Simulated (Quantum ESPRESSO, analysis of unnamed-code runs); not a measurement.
### A hop of F in AlH3 (Fd-3m), charge 0 (Quantum ESPRESSO)

The cell holds 63 atoms: 16 Al, 46 H and 1 F. Its edges and angles: a = 9.027 Å, b = 9.027 Å, c = 9.027 Å, α = 90.0°, β = 90.0°, γ = 90.0°. It derives from AlH3 (space group Fd-3m). Nearest the centre at fractional (0.625, 0.722, 0.527): F47 at 1.09 Å, Al16 at 1.25 Å, H39 at 2.05 Å, H63 at 2.18 Å, H24 at 2.69 Å, Al12 at 2.73 Å, Al6 at 2.80 Å, H55 at 2.82 Å.

```yaml
method: Quantum ESPRESSO plane-wave DFT, PBEsol, GBRV 1.5 PBEsol potentials; relaxation of all atoms of a defect supercell (and 1 further level or step)
program: Quantum ESPRESSO 7.5
settings_of_one_run: twin task dn-10efda1d1affaaad, cutoff 544.228 eV, 55 bands, valence H: 1.0, F: 7.0, Al: 3.0 e, potential kinds H: us, F: us, Al: us, k points zone centre
cost: 3 runs, 9.3 min in all on 8 MPI ranks of Arm Neoverse V2, shared host (the runs of this entry)
notes: The program’s warnings: negative rho and the system is metallic, specify occupations. With an assumed prefactor of 1e13 per second it gives one hop a second along this one path at about 410 K; whether such hops link up through the crystal wasn’t checked. What this leaves open: sampling at the zone centre alone can move energies of charged and open-shell states by tenths of an eV or more in cells of this size; PBEsol makes the gap too small and tends to spread out bound carriers.
barrier_forward: 1.05 eV
barrier_backward: 1.05 eV
end_less_start: 0.00 eV
hop_length: 2.17 Å
band_iterations_as_the_log_counts_them: 12
```

The top of the band lies 1.05 eV above the start and 1.05 eV above the end, which are alike in energy and neighbours. No record shows where the unpaired electron stands at the top, which bears on this barrier.

[Logs are printed without paths, hosts, clocks, repeated set-up lines and the standing remarks that a program may print on its own settings, such as how far it seeks lower states.]

[Hosts, paths, dates, database ids (printed as entryN), source tags and the programs' standing remarks are cut or masked in the printed files.]
